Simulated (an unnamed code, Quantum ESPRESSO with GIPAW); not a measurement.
# Assigning the 19F lines of LaF3

The values are calculated: DFT, PBE, plane-wave PAW (pslibrary 1.0.0 recipes), scalar-relativistic, GIPAW shieldings (Quantum ESPRESSO with GIPAW, a patched development version). Shieldings are without the macroscopic shape term, which is common to all sites.

```cif
data_structure
_symmetry_space_group_name_H-M 'P 1'
_symmetry_Int_Tables_number 1
_cell_length_a 4.2324
_cell_length_b 4.2324
_cell_length_c 4.2324
_cell_angle_alpha 127.121
_cell_angle_beta 127.121
_cell_angle_gamma 78.053
_cell_volume 46.71
loop_
_atom_site_label
_atom_site_type_symbol
_atom_site_fract_x
_atom_site_fract_y
_atom_site_fract_z
_atom_site_occupancy
La1 La 0.00000 0.00000 0.00000 1
F2 F 0.50000 0.50000 0.00000 1
F3 F 0.75000 0.25000 0.50000 1
F4 F 0.25000 0.75000 0.50000 1
```

The cell is an entry of the Crystallography Open Database; it need not be the form that is stable at ambient conditions. The coordinates shown are those after relaxation (atoms relaxed).

The F sites:

| site | atom no. | atoms in cell | site symmetry | surroundings | bonds (Å) |
| --- | --- | --- | --- | --- | --- |
| F(1) | 2 | 1 | 4/mmm | bound to La4 | 2.665 |
| F(2) | 3 | 2 | -4m2 | bound to La4 | 2.501 |

The lines to be assigned:

| line | σ_iso (ppm) | relative area | span (ppm) | skew |
| --- | --- | --- | --- | --- |
| A | 80.8 | 1 | 122.9 | -1.00 |
| B | 47.2 | 2 | 115.1 | 1.00 |

Simulated spectrum: 19F MAS at 62.5 kHz, 9.4 T (376.7 MHz), lines broadened by 2 ppm; the axis counts ppm from the isotropic position of the most shielded site, as −Δσ; rigid lattice, with dipolar and J couplings left out. Lines over 1.5 % of the strongest (ppm: area): 199.5: 0.02, 33.6: 1.00, 0.0: 0.50.

**Question.** Which site gives which line?

The calculated assignment is A is F(1) (bound to La4); B is F(2) (bound to La4). The areas settle A and B, whose multiplicities are unique.

Measured cost of this study's runs, whether or not they are used above (PBE, LaF3, 4 atoms, k-mesh 6×6×6, cutoff 85 Ry), all on 2 MPI ranks of AMD EPYC 9R45 (Zen 5), shared host:

| program | run | wall time |
| --- | --- | --- |
| Quantum ESPRESSO's pw.x | SCF | 40 s |
| Quantum ESPRESSO's gipaw.x | NMR shieldings | 4.9 min |

Each time is that of one step. Some steps read the files of earlier runs, which need not all be listed here.

[Banner, clock, file and message-heading lines were taken out of the pw.x and gipaw.x logs.]

[Logs are printed without paths, hosts, clocks, repeated set-up lines and the standing remarks that a program may print on its own settings, such as how far it seeks lower states.]

[Hosts, paths, dates, database ids (printed as entryN), source tags and the programs' standing remarks are cut or masked in the printed files.]

[This study's Quantum ESPRESSO runs used a patched development version (8.0dev).]
